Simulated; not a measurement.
**CdH2SO (model structure): what the settings do to the optical spectrum**

Aim: to see which settings the spectrum of CdH2SO (model structure) depends on, and what each costs. The structure is a model built here, which may or may not match a known phase.

Calculated with an electronic-structure code; DFT, PBE, plane-wave PAW, default files, scalar-relativistic, independent-particle optical response without local fields.

### 1. Set-up

The cell holds 5 atoms: 1 Cd, 1 S, 1 O and 2 H. Cell: a = 3.881 Å, b = 3.881 Å, c = 33.006 Å, α = 90.0°, β = 90.0°, γ = 120.0°. The O of the upper face replaced by S in a single layer of CdH2O2. Vacuum lies along c. The height across the vacuum is the one that the program set for its solve, not the one typed.

### 2. Relaxation

The structure was built or cut out here, so it is relaxed before any spectrum is computed.

This step: DFT, PBE, plane-wave PAW, default files, scalar-relativistic, relaxation.

input.yaml reads:

```yaml
crystal:
  lattice:
    - [3.88059981, 0.0, 0.0]
    - [-1.9402999, 3.36069802, 0.0]
    - [0.0, 0.0, 20.16976015]
  atoms:
    - { symbol: Cd, position: [0.33333333, 0.66666667, 0.5] }
    - { symbol: S, position: [0.0, 0.0, 0.56114356] }
    - { symbol: O, position: [0.66666667, 0.33333333, 0.43885644] }
    - { symbol: H, position: [0.0, 0.0, 0.61410086] }
    - { symbol: H, position: [0.66666667, 0.33333333, 0.38589914] }
  periodic: [true, true, false]
kpoints:
  mp_grid: { grid: [8, 8, 1] }
scf:
  occupations: { method: fermi_dirac, width: 0.05 }
hamiltonian:
  xc: pbe
  pseudopotentials: { kind: paw }
output:
  forces: true
  stress: true
relax:
  f_tol: 0.02
  max_steps: 50
  cell: {}
```

Launch:

```console
dft run input.yaml --threads 4 --pin off --max-ram 8192MiB --backend cpu --events-out ev --progress --plain --runs-dir out
```

Numbers of over 12 decimals in the logs are rounded to 6 here.

Log:

```text
[...]
cell:  # Å, volume = 440.3219 Å³
    - [3.924880, -2.919690914590364e-9, 0]
    - [-1.962440, 3.399046, 0]
    - [0, 0, 33.005548]
  atoms:
    - { symbol: Cd, position: [0.333333, 0.666667, 0.299849] }
    - { symbol: S, position: [-5.921189473628625e-17, -3.592045902024541e-17, 0.339463] }
    - { symbol: O, position: [0.666667, 0.333333, 0.268765] }
    - { symbol: H, position: [-5.921189473628622e-17, -3.860871976443572e-17, 0.380366] }
    - { symbol: H, position: [0.666667, 0.333333, 0.239312] }
[key lines of the parts left out:]
SCF converged after 8 iterations
Free energy (F): -9756.067614 eV
Fermi energy:    -3.447072 eV
P = ½ c Tr σ = 0.0419 N/m
```

The job ended after 14 s (4 threads of Intel Xeon Platinum 8488C (Sapphire Rapids), shared host; peak memory 0.78 GiB; 50 s of CPU time).

With the open boundary the program solves in a cell lengthened to 33.0 Å along the normal; volumes below are of that cell.

Step by step:

```tsv
step	energy less that of the first step (eV)	largest force component (eV/Å)	volume (Å³)
1	0.0000	15.3948	430.44
2	-1.6065	5.1591	433.06
3	-1.8948	2.1847	428.18
4	-1.9709	0.2022	434.18
5	-1.9744	0.0490	437.42
6	-1.9743	0.0345	439.36
7	-1.9741	0.0117	440.32
8*	-1.9775	0.0117	440.32
```

Relaxation steps marked * repeat the geometry before them on a plane-wave basis chosen anew for their cell, so energy and pressure can jump there.

The run keeps the 6 symmetry operations that it works with, so distortions that break them were not tested.

```tsv
cell as run	before	after	change
a (Å)	3.881	3.925	+1.1 %
b (Å)	3.881	3.925	+1.1 %
```

The atoms that moved most (Å, along periodic axes as changes of fractional coordinates times the final cell, across vacuum about the mean position):

```tsv
atom	dx	dy	dz	length
Cd1	0.000	0.000	-0.188	0.188
H4	0.000	0.000	0.168	0.168
H5	0.000	0.000	0.115	0.115
S2	0.000	0.000	-0.114	0.114
O3	0.000	0.000	0.019	0.019
```

Final coordinates:

```xyz
5
Lattice="3.9249 0.0000 0.0000 -1.9624 3.3990 0.0000 0.0000 0.0000 33.0055" Properties=species:S:1:pos:R:3
Cd    0.0000    2.2660    9.8967
S     0.0000    0.0000   11.2042
O     1.9624    1.1330    8.8707
H     0.0000    0.0000   12.5542
H     1.9624    1.1330    7.8986
```

The relaxation ends with a largest force component of 0.012 eV/Å.

### 3. Spectrum

With the density converged, the vertical transitions are summed over the zone.

This step: DFT, PBE, plane-wave PAW, default files, scalar-relativistic, independent-particle optical response without local fields.

input.yaml reads:

```yaml
crystal:
  lattice:
    - [3.9248797561, -2.9e-09, 0.0]
    - [-1.9624398755, 3.3990455771, 0.0]
    - [0.0, 0.0, 33.0055479164]
  atoms:
    - { symbol: Cd, position: [0.3333333333, 0.6666666667, 0.2998494674] }
    - { symbol: S, position: [0.0, 0.0, 0.3394626511] }
    - { symbol: O, position: [0.6666666667, 0.3333333333, 0.268765201] }
    - { symbol: H, position: [0.0, 0.0, 0.3803656861] }
    - { symbol: H, position: [0.6666666667, 0.3333333333, 0.2393122827] }
  periodic: [true, true, false]
kpoints:
  mp_grid: { grid: [8, 8, 1] }
scf:
  occupations: { method: fixed }
hamiltonian:
  xc: pbe
  pseudopotentials: { kind: paw }
output:
  optics:
    e_range: [0, 15]
    de: 0.05
    sigma: 0.1
    nscf_kmesh: { grid: [12, 12, 1] }
    bands: { spectra_wanted_up_to: 15 }
```

Log:

```text
[...]
Crystal: 5 atoms, lattice volume = 440.322 Å³
Basis set: ecut = 420 eV, 8715 PW (Γ)
Bands: 22, of which v1, the nominal top of the filled ones, is band 17 counted from 1 (16 counted from 0)
[...]
k-points: 10 of 64 (time reversal used)
[...]
SCF 1 converged in 12 iterations: F = -9756.067914 eV  dr2 = 6.73e-12
[...]
SCF converged after 12 iterations
Free energy (F): -9756.067914 eV
[...]
Fermi energy:    -4.249708 eV
[...]
(head of the table of spectra)
# eps_inf(xx yy zz) = 1.578007 1.578007 1.469097
# eps_inf_bands = all
# eps_inf_summed_bands(xx yy zz) = 1.552185 1.552185 1.445741
# eps_inf_completed(xx yy zz) = 1.578007 1.578007 1.469097
# k_sum = mesh_cells
# eps2_relative_error = 0.0011
# eps_inf_relative_error = 0.0052
# f_sum_n_eff(xx yy zz) = 13.550868 13.550868 14.774609 of n_electrons = 34.000000
# f_sum_n_eff_momentum_only(xx yy zz) = 13.416839 13.416839 14.623356
# n_bands = 95
# n_bands_set_by = photon_energy
# valid_up_to_ev = 19.846726
# evaluated_top_ev = 124.300000
# all_electron_strengths = true
# band_completion = completed
# lanczos_steps = 6
# wanted_up_to_ev = 15.000000
# change_inside_cells = 0.0002 (estimated)
```

Run time: 38 s. Hardware: 4 threads; peak memory 1.6 GiB.

This step gave:

| Property | Result |
| --- | --- |
| static polarisability along x | 1.518 Å |
| onset (0.5 % absorbance, or the direct gap if higher) | 2.976 eV |
| strongest absorbance peak | 6.041 eV |
| peak absorbance | 10.84 % |
| least direct gap on the mesh | 1.531 eV |
| bands summed | 95 |
| spectra valid up to | 19.85 eV |
| program's estimate of the k-sum error in Im epsilon | 0.11 % |
| electrons in the f-sum | 13.55 |

The absorbance of the free sheet, E ∥ x or y has structure finer than the step of the table below, so its rows give means over 0.5 eV, whole bins alone (the curve runs from 0 to 15 eV). Peaks (eV: height): 6.05: 10.8, 7.90: 7.79, 8.45: 9.64, 11.05: 6.87, 12.05: 6.64, 13.55: 6.22.

Table of absorbance of the free sheet, E ∥ x or y by photon energy; means over each step:

photon energy (eV), absorbance of the free sheet, E ∥ x or y (%) and a bar:
```
      1.0        0.0 
      1.5        0.1 
      2.0        0.3 #
      2.5        0.3 #
      3.0        0.9 ###
      3.5        2.1 #######
      4.0        2.0 #######
      4.5        2.7 #########
      5.0        6.0 ####################
      5.5        6.1 ####################
      6.0        9.1 ##############################
      6.5        7.4 ########################
      7.0        6.5 #####################
      7.5        5.8 ###################
      8.0        6.7 ######################
      8.5        8.9 #############################
      9.0        7.7 #########################
      9.5        6.5 ######################
     10.0        4.7 ###############
     10.5        5.5 ##################
     11.0        6.3 #####################
     11.5        5.2 #################
     12.0        5.8 ###################
     12.5        4.9 ################
     13.0        4.7 ################
     13.5        5.5 ##################
     14.0        3.8 ############
     14.5        4.4 ###############
```

### 4. Sum at the mesh points, 11×11×1

How good is the plain sum over mesh points?

Edit input.yaml of step 3 so:

```diff
@@ -24,3 +24,4 @@
     sigma: 0.1
-    nscf_kmesh: { grid: [12, 12, 1] }
+    nscf_kmesh: { grid: [11, 11, 1] }
+    kdotp_interpolation: "off"
     bands: { spectra_wanted_up_to: 15 }
```

Log:

```text
[...]
Crystal: 5 atoms, lattice volume = 440.322 Å³
Basis set: ecut = 420 eV, 8715 PW (Γ)
Bands: 22, of which v1, the nominal top of the filled ones, is band 17 counted from 1 (16 counted from 0)
[...]
k-points: 10 of 64 (time reversal used)
[...]
SCF 1 converged in 12 iterations: F = -9756.067914 eV  dr2 = 6.73e-12
[...]
SCF converged after 12 iterations
Free energy (F): -9756.067914 eV
[...]
Fermi energy:    -4.249708 eV
[...]
(head of the table of spectra)
# eps_inf(xx yy zz) = 1.578479 1.578479 1.469076
# eps_inf_bands = all
# eps_inf_summed_bands(xx yy zz) = 1.552644 1.552644 1.445692
# eps_inf_completed(xx yy zz) = 1.578479 1.578479 1.469076
# k_sum = mesh_points (output.optics.kdotp_interpolation: off)
# eps_inf_relative_error = 0.0024
# f_sum_n_eff(xx yy zz) = 13.544002 13.544002 14.767517 of n_electrons = 34.000000
# f_sum_n_eff_momentum_only(xx yy zz) = 13.413315 13.413315 14.617877
# n_bands = 95
# n_bands_set_by = photon_energy
# valid_up_to_ev = 19.861500
# evaluated_top_ev = 124.150000
# all_electron_strengths = true
# band_completion = completed
# lanczos_steps = 6
# wanted_up_to_ev = 15.000000
```

Elapsed: 20 s, on 4 threads; peak memory 1.3 GiB.

Read-outs, printed or worked out from the files:

```
static polarisability along x : 1.519 Å
spectra valid up to           : 19.86 eV
electrons in the f-sum        : 13.54
```

The sum runs over mesh points 0.17 Å⁻¹ apart with no interpolation, so peaks are partly noise of the mesh and static values carry its error.

The absorbance of the free sheet has structure finer than the step of the table below, so its rows give means over 0.5 eV, whole bins alone (the curve runs from 0 to 15 eV). Peaks (eV: height): base run 6.05: 10.8, 7.90: 7.79, 8.45: 9.64, 11.05: 6.87, 12.05: 6.64, 13.55: 6.22; sum at the mesh points, 11×11×1 4.90: 8.14, 5.50: 9.07, 6.05: 12.0, 7.65: 7.90, 8.40: 10.0, 8.80: 9.85, 9.50: 7.37.

The runs together. The absorbance of the free sheet by photon energy; means over each step:

```tsv
photon energy (eV)	base run (%)	sum at the mesh points, 11×11×1 (%)
1.0	0	0
1.5	0.140	0.131
2.0	0.259	0.228
2.5	0.252	0.258
3.0	0.929	0.849
3.5	2.11	1.94
4.0	2.01	2.32
4.5	2.72	2.65
5.0	5.99	5.96
5.5	6.08	6.43
6.0	9.10	8.71
6.5	7.39	7.61
7.0	6.49	6.55
7.5	5.78	5.77
8.0	6.71	6.53
8.5	8.88	8.56
9.0	7.71	7.86
9.5	6.54	6.61
10.0	4.67	4.55
10.5	5.50	5.68
11.0	6.33	6.28
11.5	5.22	5.03
12.0	5.75	5.97
12.5	4.86	4.85
13.0	4.73	4.83
13.5	5.49	5.24
14.0	3.75	3.93
14.5	4.43	4.39
```

The static polarisability stays at 1.52 Å and the least direct gap stays at 1.53 eV, in 51 % of the base run's time.

### 5. Biaxial strain, x -2.0 %, y -2.0 %

How does the response follow a deformation of the cell?

Edit input.yaml of step 4 so:

```diff
@@ -2,4 +2,4 @@
   lattice:
-    - [3.9248797561, -2.9e-09, 0.0]
-    - [-1.9624398755, 3.3990455771, 0.0]
+    - [3.846382161, -2.9e-09, 0.0]
+    - [-1.923191078, 3.3310646655, 0.0]
     - [0.0, 0.0, 33.0055479164]
@@ -24,4 +24,3 @@
     sigma: 0.1
-    nscf_kmesh: { grid: [11, 11, 1] }
-    kdotp_interpolation: "off"
+    nscf_kmesh: { grid: [12, 12, 1] }
     bands: { spectra_wanted_up_to: 15 }
```

Log:

```text
[...]
Crystal: 5 atoms, lattice volume = 422.885 Å³
Basis set: ecut = 420 eV, 8271 PW (Γ)
Bands: 22, of which v1, the nominal top of the filled ones, is band 17 counted from 1 (16 counted from 0)
[...]
k-points: 10 of 64 (time reversal used)
[...]
SCF 1 converged in 11 iterations: F = -9756.041728 eV  dr2 = 6.09e-12
[...]
SCF converged after 11 iterations
Free energy (F): -9756.041728 eV
[...]
Fermi energy:    -4.031854 eV
[...]
(head of the table of spectra)
# eps_inf(xx yy zz) = 1.575202 1.575202 1.483018
# eps_inf_bands = all
# eps_inf_summed_bands(xx yy zz) = 1.548949 1.548949 1.459173
# eps_inf_completed(xx yy zz) = 1.575202 1.575202 1.483018
# k_sum = mesh_cells
# eps2_relative_error = 0.0012
# eps_inf_relative_error = 0.0052
# f_sum_n_eff(xx yy zz) = 13.712054 13.712054 14.898503 of n_electrons = 34.000000
# f_sum_n_eff_momentum_only(xx yy zz) = 13.516518 13.516518 14.699929
# n_bands = 94
# n_bands_set_by = photon_energy
# valid_up_to_ev = 19.942299
# evaluated_top_ev = 124.550000
# all_electron_strengths = true
# band_completion = completed
# lanczos_steps = 6
# wanted_up_to_ev = 15.000000
# change_inside_cells = 0.0002 (estimated)
```

Elapsed: 37 s, on 4 threads; peak memory 1.6 GiB; 2.3 min of CPU time.

Read-outs, printed or worked out from the files:

| Quantity | Value |
| --- | --- |
| static polarisability along x | 1.511 Å |
| onset (0.5 % absorbance, or the direct gap if higher) | 3.092 eV |
| strongest absorbance peak | 6.321 eV |
| peak absorbance | 11.14 % |
| least direct gap on the mesh | 1.435 eV |
| bands summed | 94 |
| spectra valid up to | 19.94 eV |
| program's estimate of the k-sum error in Im epsilon | 0.12 % |
| electrons in the f-sum | 13.71 |

The atoms keep their fractional positions in the strained cell; they aren't relaxed.

The absorbance of the free sheet has structure finer than the step of the table below, so its rows give means over 0.5 eV, whole bins alone (the curve runs from 0 to 15 eV). Peaks (eV: height): base run 6.05: 10.8, 7.90: 7.79, 8.45: 9.64, 11.05: 6.87, 12.05: 6.64, 13.55: 6.22; biaxial strain, x -2.0 %, y -2.0 % 6.30: 11.1, 7.80: 8.26, 8.50: 10.4, 11.20: 7.08, 11.90: 6.75, 13.75: 6.53.

The runs together. Table of absorbance of the free sheet by photon energy; means over each step:

```tsv
photon energy (eV)	base run (%)	biaxial strain, x -2.0 %, y -2.0 % (%)
1.0	0	5.2e-5
1.5	0.140	0.131
2.0	0.259	0.195
2.5	0.252	0.218
3.0	0.929	0.571
3.5	2.11	2.03
4.0	2.01	1.82
4.5	2.72	2.51
5.0	5.99	5.59
5.5	6.08	5.61
6.0	9.10	8.04
6.5	7.39	9.30
7.0	6.49	6.96
7.5	5.78	6.38
8.0	6.71	6.89
8.5	8.88	9.10
9.0	7.71	8.77
9.5	6.54	6.61
10.0	4.67	5.53
10.5	5.50	5.80
11.0	6.33	6.53
11.5	5.22	5.66
12.0	5.75	6.09
12.5	4.86	5.28
13.0	4.73	4.93
13.5	5.49	5.54
14.0	3.75	4.48
14.5	4.43	4.28
```

The static polarisability goes from 1.52 to 1.51 Å, the least direct gap goes from 1.53 to 1.43 eV, the onset goes from 2.98 to 3.09 eV and the strongest peak goes from 6.04 to 6.32 eV, at about the same cost.

(Part 1 of 2 ends here.)

[Logs are printed without paths, hosts, clocks, repeated set-up lines and the standing remarks that a program may print on its own settings, such as how far it seeks lower states.]

[Hosts, paths, dates, database ids (printed as entryN), source tags and the programs' standing remarks are cut or masked in the printed files.]
